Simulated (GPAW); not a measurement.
An input for GPAW 26.7.0 (KF (Carobbiite)):

```python
import json
import numpy as np
from gpaw.mpi import world
from gpaw.response.g0w0 import G0W0

gw = G0W0('full.gpw',
    filename='gw',
    kpts=[0],
    bands=(6, 10),
    ecut=100,
    nbands=86,
    integrate_gamma='WS',
    ppa=True,
    E0=50.0)
gw.calculate()
res = {mode: {k: v for k, v in r.items() if k != 'sigma_eskwn'}
       for mode, r in gw.all_results.items()}

if world.rank == 0:
    with open('result.json', 'w') as f:
        json.dump(res, f, default=lambda x: x.tolist())
```

```sh
mpirun -n 4 gpaw python run.py
```

The stored states that it reads are on a 6×6×6 mesh. It takes space group Fm-3m (No. 225, cubic). Conventional cell: a = 5.344 Å, b = 5.344 Å, c = 5.344 Å, α = 90.00°, β = 90.00°, γ = 90.00°. Nearest to K lie 6 F at 2.67 Å. Nearest to F lie 6 K at 2.67 Å. Farther neighbours and most contacts between anions are not listed.

How long will it take on 4 MPI ranks of Arm Neoverse V2, shared host, and how much memory?

It took 58 s; on shared hardware allow 29 s to 1.9 min. Peak host memory was 1.3 GiB.

The screening grows as filled bands × empty bands × pairs of k points, times the square of the screening basis for the matrix.

[Paths, hosts, dates, memory and timing lines, banners, echoed tables and standing remarks are left out of the program output.]

[Logs are printed without paths, hosts, clocks, repeated set-up lines and the standing remarks that a program may print on its own settings, such as how far it seeks lower states.]

[Runs of the session that timed out or met a known fault of the program may be left out.]

[Hosts, paths, dates, database ids (printed as entryN), source tags and the programs' standing remarks are cut or masked in the printed files.]
